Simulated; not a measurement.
**KFeF3: parallel and opposed starts**

A self-consistent run ends on one state, which hangs on the start. Several orders of KFeF3 are therefore started and their energies compared.

Method: PBEsol with U = 4.5 eV on Fe d; plane-wave spin-polarised DFT, collinear, default PAW files, self-consistent single point.

## 1. Set-up

The structure is cubic, space group Pm-3m (No. 221). Conventional cell: a = 4.120 Å, b = 4.120 Å, c = 4.120 Å, α = 90.00°, β = 90.00°, γ = 90.00°. K has 12 F at 2.91 Å nearest. Nearest to Fe lie 6 F at 2.06 Å. F has 2 Fe at 2.06 Å and 4 K at 2.91 Å nearest. Farther neighbours and most contacts between anions are not listed.

## 2. Start 1: ferro +

The density is converged from the given moments; the state reached depends on that start.

All moments start parallel, the simplest order.

File input.yaml:

```yaml
crystal:
  lattice:
    - [4.1198, 0.0, 0.0]
    - [0.0, 4.1198, 0.0]
    - [0.0, 0.0, 4.1198]
  atoms:
    - { symbol: K, position: [0.5, 0.5, 0.5] }
    - { symbol: Fe, position: [0.0, 0.0, 0.0], spin: 4.0 }
    - { symbol: F, position: [0.5, 0.0, 0.0] }
    - { symbol: F, position: [0.0, 0.5, 0.0] }
    - { symbol: F, position: [0.0, 0.0, 0.5] }
magnetization:
  spin_polarized: true
kpoints:
  mp_grid: { grid: [8, 8, 8] }
hamiltonian:
  xc: pbesol
  hubbard: { sites: [{ species: Fe, l: d, u_eff: 4.5 }] }
scf:
  occupations: { method: fermi_dirac, width: 0.1 }
checkpoint:
  write: ground.run
  compress: false
  write_wavefunctions: false
  write_every: 100000
```

Command:

```
dft run input.yaml --threads 8 --pin off --max-ram 15360MiB --backend cpu --events-out ev --progress --plain --runs-dir out
```

Numbers of over 12 decimals in the logs are rounded to 6 here.

The log of the run:

```text
K: projections on atomic orbitals take those of the free atom [Ne] 3s2 3p6 4s1, of charge +0.00 (hamiltonian.pseudopotentials.projection_atoms); the dataset's partial waves leave at most 2.3e-7 of an orbital's norm unspanned inside its sphere
Fe: projections on atomic orbitals take those of the free atom [Ne] 3s2 3p6 3d6 4s2, of charge +0.00 (hamiltonian.pseudopotentials.projection_atoms); the dataset's partial waves leave at most 1.1e-6 of an orbital's norm unspanned inside its sphere
F: projections on atomic orbitals take those of the free atom [He] 2s2 2p5, of charge +0.00 (hamiltonian.pseudopotentials.projection_atoms); the dataset's partial waves leave at most 1.6e-8 of an orbital's norm unspanned inside its sphere
Engine: dft, aarch64-unknown-linux-gnu
Pseudopotentials: kind: paw
Pseudopotential: K, paw, valence charge 9, recommended cutoff 420 eV (normal), K.paw
Pseudopotential: Fe, paw, valence charge 16, recommended cutoff 420 eV (normal), Fe.paw
Pseudopotential: F, paw, valence charge 7, recommended cutoff 420 eV (normal), F.paw
Functional definition: PBEsol
  exchange = pbesol_x
  correlation = pbesol_c
Crystal: 5 atoms, lattice volume = 69.924 Å³
Basis set: ecut = 420 eV, 1357 PW (Γ)
Bands: 30, of which v1, the nominal top of the filled ones, is band 23 counted from 1 (22 counted from 0)
Symmetry: 48 space group operations
Space group: Pm-3m (ITA 221), of the structure as read, at distance tolerance 4.1e-5 Å
Magnetic group: BNS 221.92 (UNI 1594), of the structure as read, at distance tolerance 4.1e-5 Å
k-points: 35 of 512
Non-local potential: K, projectors of the file, l = 0: 3, l = 1: 2, l = 2: 2
Non-local potential: Fe, projectors of the file, l = 0: 3, l = 1: 2, l = 2: 3, l = 3: 1
Non-local potential: F, projectors of the file, l = 0: 2, l = 1: 2, l = 2: 1
PAW form: soft (Blöchl's): semilocal exchange-correlation on the pseudo side does not see the compensation charge
PAW frozen core: K, regenerated for the run's functional, and the local potential with it (the file was generated under x = pbe(κ = 0.804, μ = 0.219515), c = pbe(β = 0.066725))
PAW frozen core: Fe, regenerated for the run's functional, and the local potential with it (the file was generated under x = pbe(κ = 0.804, μ = 0.219515), c = pbe(β = 0.066725))
PAW frozen core: F, regenerated for the run's functional, and the local potential with it (the file was generated under x = pbe(κ = 0.804, μ = 0.219515), c = pbe(β = 0.066725))
PAW one-centre angular grid: K, 110 points (default); XC on 64 Gauss nodes
PAW one-centre angular grid: Fe, 590 points (default); XC on 64 Gauss nodes
PAW one-centre angular grid: F, 110 points (default); XC on 64 Gauss nodes
Initial density: superposition of atomic densities (chi_scale 0.1, normalization cell, long waves kept (reshape's long-wave potential 0.00 eV rms))
Starting moments: Σ|m| = 4 μB on 1 of 5 sites
Initial wavefunctions: pseudopotential atomic-orbital guess
Functional: x = pbesol(κ = 0.804, μ = 0.123457), c = pbesol(β = 0.046)
SCF iter   1: F=—  HF=-8382.244466 eV  |F-HF|=—  |Δ(HF+E_count)|=         —  Δρ=4.14e-1 (↑1.59e-1 ↓4.14e-1)  dr2=1.95e2  dr2_m=1.54e1  M=1.205 μB ∫|m|=1.210 μB  β_m=0.30  ethr=3.10e-3  ⟨swp⟩=6.1  Hψ=8897  notcnv=0
preconditioner: auto → Kerker (q_TF=auto, 2.544 Å⁻¹)  [metal: Δε(μ)=0.008 eV  Ē_g=13.545 eV  σ=0.100 eV  W_gap=0.02  n_scr=18 (ndim 8)  ℏωp=26.6 eV  f_vac=0.013  D(μ)=8.74/eV (n_scr^D=122)]
spin=Collinear: Kerker preconditioning applied to the charge; magnetization (m = ρ↑ − ρ↓) channel mixes plain (no charge-response kernel on spin).
SCF iter   2: F=—  HF=-8368.366988 eV  |F-HF|=—  |Δ(HF+E_count)|=    1.39e1  Δρ=1.04e-1 (↑5.41e-2 ↓1.04e-1)  dr2=6.86e0  dr2_m=1.39e0  M=4.121 μB ∫|m|=4.126 μB  β_m=1.00  ethr=3.10e-3  ⟨swp⟩=4.0  Hψ=6059  notcnv=0  defer=70
SCF iter   3: F=—  HF=-8366.704729 eV  |F-HF|=—  |Δ(HF+E_count)|=    1.66e0  Δρ=3.42e-2 (↑3.23e-2 ↓3.42e-2)  dr2=1.84e0  dr2_m=2.68e-3  M=4.012 μB ∫|m|=4.022 μB  β_m=1.00  ethr=3.10e-3  ⟨swp⟩=3.1  Hψ=4976  notcnv=0  defer=7
SCF iter   4: F=—  HF=-8367.074506 eV  |F-HF|=—  |Δ(HF+E_count)|=   3.70e-1  Δρ=1.87e-2 (↑1.87e-2 ↓1.36e-2)  dr2=6.09e-1  dr2_m=1.79e-2  M=4.000 μB ∫|m|=4.008 μB  β_m=0.30  ethr=3.10e-3  ⟨swp⟩=3.4  Hψ=5049  notcnv=0  defer=38
Mixer restart at iter 4: flushing history
spin-set hold released at iteration 4 (site moments contracting): the magnetisation degrees of freedom join the quasi-Newton model from the next iteration; the mixer history was flushed
SCF iter   5: F=—  HF=-8367.068771 eV  |F-HF|=—  |Δ(HF+E_count)|=   5.74e-3  Δρ=7.52e-3 (↑7.52e-3 ↓6.18e-3)  dr2=2.03e-1  dr2_m=5.89e-3  M=4.000 μB ∫|m|=4.013 μB  β_m=0.47  ethr=1.32e-3  ⟨swp⟩=2.5  Hψ=3684  notcnv=0  defer=55
SCF iter   6: F=—  HF=-8367.208959 eV  |F-HF|=—  |Δ(HF+E_count)|=   1.40e-1  Δρ=4.65e-3 (↑3.89e-3 ↓4.65e-3)  dr2=9.55e-2  dr2_m=1.61e-3  M=4.000 μB ∫|m|=4.017 μB  β_m=0.66  ethr=4.42e-4  ⟨swp⟩=2.7  Hψ=3890  notcnv=0  defer=58
SCF iter   7: F=—  HF=-8367.208069 eV  |F-HF|=—  |Δ(HF+E_count)|=   8.89e-4  Δρ=1.77e-3 (↑1.77e-3 ↓1.77e-3)  dr2=2.13e-2  dr2_m=4.42e-5  M=4.000 μB ∫|m|=4.018 μB  β_m=0.83  ethr=2.08e-4  ⟨swp⟩=2.9  Hψ=3758  notcnv=0  defer=57
SCF iter   8: F=—  HF=-8367.202937 eV  |F-HF|=—  |Δ(HF+E_count)|=   5.13e-3  Δρ=1.01e-3 (↑6.86e-4 ↓1.01e-3)  dr2=2.70e-3  dr2_m=9.06e-5  M=4.000 μB ∫|m|=4.017 μB  β_m=0.91  ethr=4.63e-5  ⟨swp⟩=2.2  Hψ=3586  notcnv=0  defer=57
SCF iter   9: F=—  HF=-8367.202235 eV  |F-HF|=—  |Δ(HF+E_count)|=   7.02e-4  Δρ=5.87e-4 (↑5.87e-4 ↓5.73e-4)  dr2=5.47e-4  dr2_m=3.69e-7  M=4.000 μB ∫|m|=4.017 μB  β_m=0.83  ethr=5.86e-6  ⟨swp⟩=2.6  Hψ=3760  notcnv=0  defer=53
[...]
SCF 1 converged in 13 iterations: F = -8367.202141 eV  dr2 = 1.86e-8
  greatest PAW one-centre occupation: 1.005 electrons in one spin orbital (limit 2), on the Fe atom at site 1 (counted from 0), in its partial waves of l = 1
Symmetry: 12 space group operations
k-points: 65 of 512
Initial density: read from a saved state, or passed on in memory by an earlier SCF of this step, an earlier step, the calling program or the single point that the run made first
Starting moments: Σ|m| = 4 μB on 1 of 5 sites; this step starts from the density that it was given
[...]
preconditioner: auto → Resta (q_TF=auto, 2.544 Å⁻¹)  ε∞=4.0  [insulator: Δε(μ)=2.749 eV  Ē_g=15.458 eV  σ=0.100 eV  W_gap=1.00  n_scr=18 (ndim 8)  ℏωp=26.6 eV  f_vac=0.073  D(μ)=0.00/eV (n_scr^D=0)  ε∞_Penn≈4.0]
spin=Collinear: Resta preconditioning applied to the charge; magnetization (m = ρ↑ − ρ↓) channel mixes plain (no charge-response kernel on spin).
[...]
SCF 2 converged in 7 iterations: F = -8368.345382 eV  dr2 = 7.09e-10
  greatest PAW one-centre occupation: 1.006 electrons in one spin orbital (limit 2), on the Fe atom at site 1 (counted from 0), in its partial waves of l = 1
Symmetry: 8 space group operations
k-points: 105 of 512
[...]
spin=Collinear: Resta preconditioning applied to the charge; magnetization (m = ρ↑ − ρ↓) channel mixes plain (no charge-response kernel on spin).
[...]
SCF 3 converged in 7 iterations: F = -8368.364039 eV  dr2 = 4.30e-10
[...]
eigensolver tolerance schedule: the retry pair's looser diagonalisation over-reported the residual by 168921.56 of it (diagonalisation noise at an unbounded share of the residual, at the tolerance the schedule requests for it); recorded, not acted on — ethr = c·dr2/N_el stays at c = 1.0e-1
preconditioner: auto → Resta (q_TF=auto, 2.544 Å⁻¹)  ε∞=4.0  [insulator: Δε(μ)=2.795 eV  Ē_g=15.444 eV  σ=0.100 eV  W_gap=1.00  n_scr=18 (ndim 8)  ℏωp=26.6 eV  f_vac=0.072  D(μ)=0.00/eV (n_scr^D=0)  ε∞_Penn≈4.0]
spin=Collinear: Resta preconditioning applied to the charge; magnetization (m = ρ↑ − ρ↓) channel mixes plain (no charge-response kernel on spin).
SCF iter   2: F=—  HF=-8368.364039 eV  |F-HF|=—  |Δ(HF+E_count)|=   3.83e-7  Δρ=6.26e-7 (↑4.47e-7 ↓6.26e-7)  dr2=8.37e-11  dr2_m=1.50e-10  M=4.000 μB ∫|m|=4.008 μB  β_m=0.40  ethr=1.32e-12  ⟨swp⟩=6.0  Hψ=24980  notcnv=0
SCF iter   3: F=-8368.364039 eV  HF=-8368.364039 eV  |F-HF|=9.09e-12  |Δ(HF+E_count)|=  2.18e-11  Δρ=3.41e-7 (↑3.15e-7 ↓3.41e-7)  dr2=1.83e-11  dr2_m=6.21e-11  M=4.000 μB ∫|m|=4.008 μB  ethr=1.00e-12  ⟨swp⟩=1.0  Hψ=13440  notcnv=0
SCF 4 converged in 3 iterations: F = -8368.364039 eV  dr2 = 1.83e-11
Symmetry: 4 space group operations
k-points: 170 of 512
Initial wavefunctions: those read from a saved state, or passed on in memory by an earlier step or the calling program
iter 1 solved again at ethr=1.00e-12 eV; its pass at ethr=2.17e-6 eV (dr2=1.86e-11 eV) is discarded
SCF iter   1: F=—  HF=-8368.364039 eV  |F-HF|=—  |Δ(HF+E_count)|=         —  Δρ=3.40e-7 (↑3.16e-7 ↓3.40e-7)  dr2=1.86e-11  dr2_m=6.21e-11  M=4.000 μB ∫|m|=4.008 μB  ethr=1.00e-12  ⟨swp⟩=1.0  Hψ=49756  notcnv=0
spin=Collinear: Resta preconditioning applied to the charge; magnetization (m = ρ↑ − ρ↓) channel mixes plain (no charge-response kernel on spin).
SCF iter   2: F=—  HF=-8368.364039 eV  |F-HF|=—  |Δ(HF+E_count)|=   2.59e-9  Δρ=1.32e-5 (↑8.81e-6 ↓1.32e-5)  dr2=1.06e-7  dr2_m=2.58e-8  M=4.000 μB ∫|m|=4.008 μB  ethr=2.17e-6  ⟨swp⟩=1.0  Hψ=35440  notcnv=0
SCF iter   3: F=-8368.364039 eV  HF=-8368.364039 eV  |F-HF|=6.17e-9  |Δ(HF+E_count)|=   4.44e-9  Δρ=2.63e-6 (↑2.63e-6 ↓1.90e-6)  dr2=6.36e-9  dr2_m=5.39e-10  M=4.000 μB ∫|m|=4.008 μB  ethr=2.17e-10  ⟨swp⟩=1.0  Hψ=23210  notcnv=0
an SCF along what the orbitals of the run's state read of its open shells (or to have them read: on a GPU, or by another smearing), with 44 of the crystal's symmetry operations given up (170 k-points in place of 35), reached no lower state that the run goes on to. This is no proof of a minimum
k-points: 150 of 512
iter 1 solved again at ethr=1.00e-12 eV; its pass at ethr=2.17e-6 eV (dr2=1.86e-11 eV) is discarded
SCF iter   1: F=—  HF=-8368.364039 eV  |F-HF|=—  |Δ(HF+E_count)|=         —  Δρ=3.40e-7 (↑3.16e-7 ↓3.40e-7)  dr2=1.86e-11  dr2_m=6.21e-11  M=4.000 μB ∫|m|=4.008 μB  ethr=1.00e-12  ⟨swp⟩=1.0  Hψ=43930  notcnv=0
spin=Collinear: Resta preconditioning applied to the charge; magnetization (m = ρ↑ − ρ↓) channel mixes plain (no charge-response kernel on spin).
SCF iter   2: F=—  HF=-8368.364039 eV  |F-HF|=—  |Δ(HF+E_count)|=   9.50e-8  Δρ=6.02e-6 (↑4.22e-6 ↓6.02e-6)  dr2=3.61e-8  dr2_m=3.05e-9  M=4.000 μB ∫|m|=4.008 μB  ethr=2.17e-10  ⟨swp⟩=2.0  Hψ=38093  notcnv=0
SCF iter   3: F=-8368.364039 eV  HF=-8368.364039 eV  |F-HF|=1.55e-10  |Δ(HF+E_count)|=   9.29e-8  Δρ=7.33e-7 (↑6.39e-7 ↓7.33e-7)  dr2=3.97e-10  dr2_m=9.99e-11  M=4.000 μB ∫|m|=4.008 μB  ethr=1.22e-10  ⟨swp⟩=1.0  Hψ=21208  notcnv=0
an SCF along what the orbitals of the run's state read of its open shells (or to have them read: on a GPU, or by another smearing), with 44 of the crystal's symmetry operations given up (150 k-points in place of 35), reached no lower state that the run goes on to. This is no proof of a minimum
SCF converged after 3 iterations
Magnetization: 4.0000 μB (25.0000 up, 21.0000 down)
Absolute magnetization: 4.0085 μB (∫|ρ↑−ρ↓|, with the PAW one-centre terms)
Spin contamination: 0.0042 ħ² per cell (⟨S²⟩ above its minimum at these occupations)
Per-site moments (μB) at R_I (Å): [(-0.000262859, 1.201670), (3.460378, 0.84970875), (0.056238, 0.84970875), (0.047334, 0.84970875), (0.056238, 0.84970875)]
Free energy (F): -8368.364039 eV
Harris-Foulkes:  -8368.364039 eV  (|F-HF|=9.09e-12)
Internal energy: -8368.364039 eV  (E = F + TS)
E sigma→0 (E₀):  -8368.364039 eV
Entropy (-TS):   -0.000000 eV (-0.000 meV/atom)
Fermi energy:    7.765244 eV
--- Per-component energies (eV) ---
  E_band       = -569.589072
  E_kinetic    = 1210.303094
  E_local      = -5477.216104  (includes V_loc(G=0)·N_el)
  E_nonlocal   = 471.585034
  E_hartree    = 2192.585067
  E_xc         = -481.917813
  E_vxc        = -613.246314  (∫ρ·V_xc dr)
  E_hubbard    = 0.493439  (on-site DFT+U / exact-exchange correction)
  E_vhub       = -12.966477  (the Hubbard potential's part of the band-sum identity)
  E_paw        = -2684.303814  (= ΣΔE_a)
  E_vpaw       = -533.225494  (= ΣTr[D̂ρ^β])
  E_aug_tail   = 0.006869  (compensation charges beyond the density's cutoff)
  E_ewald      = -3600.314225
  E_core_change = 0.414415  (= ΣΔE_core)
  E_smearing   = -0.000000  (= −TS)
  E_closure    = 0.000000  (closes the sum)
  Σ components = -8368.364039   (vs F -8368.364039, Δ=0.00e0)
--- Band table (eV; the first three rows and the last of 210) ---
  k-point 0 ↑: bands = [... 19 lower, 2.3928, 2.5293, 2.6057, 2.6141, 2.6630, 2.9240, 9.0246, 12.9430, ... 3 higher]
  k-point 1 ↑: bands = [... 19 lower, 2.4314, 2.5434, 2.5444, 2.6526, 2.9797, 3.1179, 9.3019, 13.0670, ... 3 higher]
  k-point 2 ↑: bands = [... 19 lower, 2.3662, 2.4930, 2.5820, 2.8431, 3.4218, 3.4993, 10.0560, 13.2963, ... 3 higher]
  k-point 104 ↓: bands = [... 19 lower, 3.0924, 6.2292, 10.2767, 10.3645, 11.5566, 12.2644, 13.0517, 13.1027, ... 3 higher]
Occupation matrices written to <dir>
```

Elapsed: 70 s, on 8 threads of Arm Neoverse V1, shared host; peak memory 2 GiB; 9 min of CPU time.

Reading the cycles: dr2 is the Hartree energy of the density residual (eV), the measure of convergence; HF is the Harris–Foulkes estimate of the energy, which meets the free energy F at convergence.

Site moment by atom:

| atom | site moment (μB) |
| --- | --- |
| K1 | 0.00 |
| Fe2 | 3.46 |
| F3 | 0.06 |
| F4 | 0.05 |
| F5 | 0.06 |

The run ends ferromagnetic, with moments up to 3.46 μB.

## 3. Start 2: antiferro q=(0,1/2,1/2) +−

Wavevectors q are in fractions of the reciprocal vectors of the first cell as typed.

Opposed moments come next; the k mesh has the same density, so that energies compare.

The shells start from the occupation matrices of the lowest run so far, in the hope that the orders share one orbital state.

This order needs a doubled cell of 10 atoms.

File input.yaml:

```yaml
crystal:
  lattice:
    - [4.1198, 0.0, 0.0]
    - [0.0, 8.2396, 0.0]
    - [0.0, 4.1198, 4.1198]
  atoms:
    - { symbol: K, position: [0.5, 0.0, 0.5] }
    - { symbol: K, position: [0.5, 0.5, 0.5] }
    - { symbol: Fe, position: [0.0, 0.0, 0.0], spin: 4.0 }
    - { symbol: Fe, position: [0.0, 0.5, 0.0], spin: -4.0 }
    - { symbol: F, position: [0.5, 0.0, 0.0] }
    - { symbol: F, position: [0.5, 0.5, 0.0] }
    - { symbol: F, position: [0.0, 0.25, 0.0] }
    - { symbol: F, position: [0.0, 0.75, 0.0] }
    - { symbol: F, position: [0.0, 0.75, 0.5] }
    - { symbol: F, position: [0.0, 0.25, 0.5] }
magnetization:
  spin_polarized: true
kpoints:
  mp_grid: { grid: [8, 4, 8] }
hamiltonian:
  xc: pbesol
  hubbard:
    occupation_matrices:
      a1_more:
        matrix:
          - [0.9959, 0.0, 0.0, 0.0, 0.0]
          - [0.0, 0.998, 0.0, 0.0, 0.0]
          - [0.0, 0.0, 0.998, 0.0, 0.0]
          - [0.0, 0.0, 0.0, 0.9959, 0.0]
          - [0.0, 0.0, 0.0, 0.0, 0.998]
      a1_less:
        matrix:
          - [0.0799, 0.002, 0.0, -0.0021, 0.0]
          - [0.002, 0.0294, 0.0, 0.0034, 0.0]
          - [0.0, 0.0, 0.5127, 0.0, -0.482]
          - [-0.0021, 0.0034, 0.0, 0.0775, 0.0]
          - [0.0, 0.0, -0.482, 0.0, 0.5127]
    sites:
      - { site: 2, l: d, u_eff: 4.5, starting_ns: [{ spin: up, occupation_matrix: a1_more }, { spin: down, occupation_matrix: a1_less }] }
      - { site: 3, l: d, u_eff: 4.5, starting_ns: [{ spin: up, occupation_matrix: a1_less }, { spin: down, occupation_matrix: a1_more }] }
scf:
  occupations: { method: fermi_dirac, width: 0.1 }
  lower_state_search: "off"
checkpoint:
  write: ground.run
  compress: false
  write_wavefunctions: false
  write_every: 100000
```

The log of the run:

```text
Warning: crystal.symmetry: narrowed to the stabiliser of the occupation matrices — unitary ops 16 → 4, anti-unitary 16 → 4; lowered by the specified shells (site 2, l: d), (site 3, l: d); largest admitted image defect 4.4e-16, smallest excluded 4.8e-1 — at a splitting's scale: the group the occupation matrices' own texture admits
[...]
Crystal: 10 atoms, lattice volume = 139.849 Å³
Basis set: ecut = 420 eV, 2713 PW (Γ)
Bands: 60, of which v1, the nominal top of the filled ones, is band 46 counted from 1 (45 counted from 0)
Symmetry: 4 space group operations
k-points: 86 of 256
[...]
Starting moments: Σ|m| = 8 μB on 2 of 10 sites
[...]
SCF iter   1: F=—  HF=-16763.526994 eV  |F-HF|=—  |Δ(HF+E_count)|=         —  Δρ=2.96e-1 (↑2.96e-1 ↓2.96e-1)  dr2=3.52e2  dr2_m=2.58e1  M=0.000 μB ∫|m|=2.229 μB  β_m=0.30  ethr=3.10e-3  ⟨swp⟩=7.0  Hψ=20954  notcnv=0  defer=140
[...]
SCF iter  18: F=-16736.787566 eV  HF=-16736.787566 eV  |F-HF|=6.57e-8  |Δ(HF+E_count)|=   2.22e-6  Δρ=5.39e-6 (↑5.39e-6 ↓5.39e-6)  dr2=2.38e-8  dr2_m=1.83e-8  M=0.000 μB ∫|m|=7.799 μB  ethr=3.23e-11  ⟨swp⟩=3.8  Hψ=14202  notcnv=0
SCF 1 converged in 18 iterations: F = -16736.787566 eV  dr2 = 2.38e-8
[...]
SCF converged after 18 iterations
Magnetization: 0.0000 μB (46.0000 up, 46.0000 down)
Absolute magnetization: 7.8011 μB (∫|ρ↑−ρ↓|, with the PAW one-centre terms)
[...]
Per-site moments (μB) at R_I (Å): [(1.714270806674168e-16, 1.201670), (-1.714270806674168e-16, 1.201670), (3.442643, 0.84970875), (-3.442643, 0.84970875), (0.053017, 0.84970875), (-0.053017, 0.84970875), (-2.8581547082052346e-17, 0.84970875), (4.297436046561061e-16, 0.84970875), (-1.7083248134592267e-17, 0.84970875), (1.7083248134592107e-17, 0.84970875)]
Free energy (F): -16736.787566 eV
[...]
Internal energy: -16736.787566 eV  (E = F + TS)
E sigma→0 (E₀):  -16736.787566 eV
Entropy (-TS):   -0.000000 eV (-0.000 meV/atom)
Fermi energy:    7.782221 eV
[...]
--- Specified on-site occupations, and those of the state reported ---
  electrons in the specified blocks: 12.3960 specified, 12.4213 found
  site 2 (l=d) ↓: largest change of an orbital's occupation 0.0084; electrons 1.2122 specified, 1.2241 found; spectral distance 0.0079
  site 3 (l=d) ↑: largest change of an orbital's occupation 0.0084; electrons 1.2122 specified, 1.2241 found; spectral distance 0.0079
[...]
Occupation matrices written to <dir>
```

Run time: 14 s. Hardware: 8 threads; peak memory 1.4 GiB; 1.8 min of CPU time.

Site moment by atom:

| atom | site moment (μB) |
| --- | --- |
| K1 | 0.00 |
| K2 | 0.00 |
| Fe3 | 3.44 |
| Fe4 | -3.44 |
| F5 | 0.05 |
| F6 | -0.05 |
| F7 | 0.00 |
| F8 | 0.00 |
| F9 | 0.00 |
| F10 | 0.00 |

The run ends antiferromagnetic, with moments up to 3.44 μB, 5.95 meV an atom below the first run in free energy.

(Continued in part 2 of 2.)

[Logs and program files are shortened in this print: banners, set-up blocks, solver, clock and traceback lines can be left out without a mark of their own.]

[Logs are printed without paths, hosts, clocks, repeated set-up lines and the standing remarks that a program may print on its own settings, such as how far it seeks lower states.]

[Hosts, paths, dates, database ids (printed as entryN), source tags and the programs' standing remarks are cut or masked in the printed files.]

[Where a cell is said to come from a database of computed structures, the database is the Materials Project.]
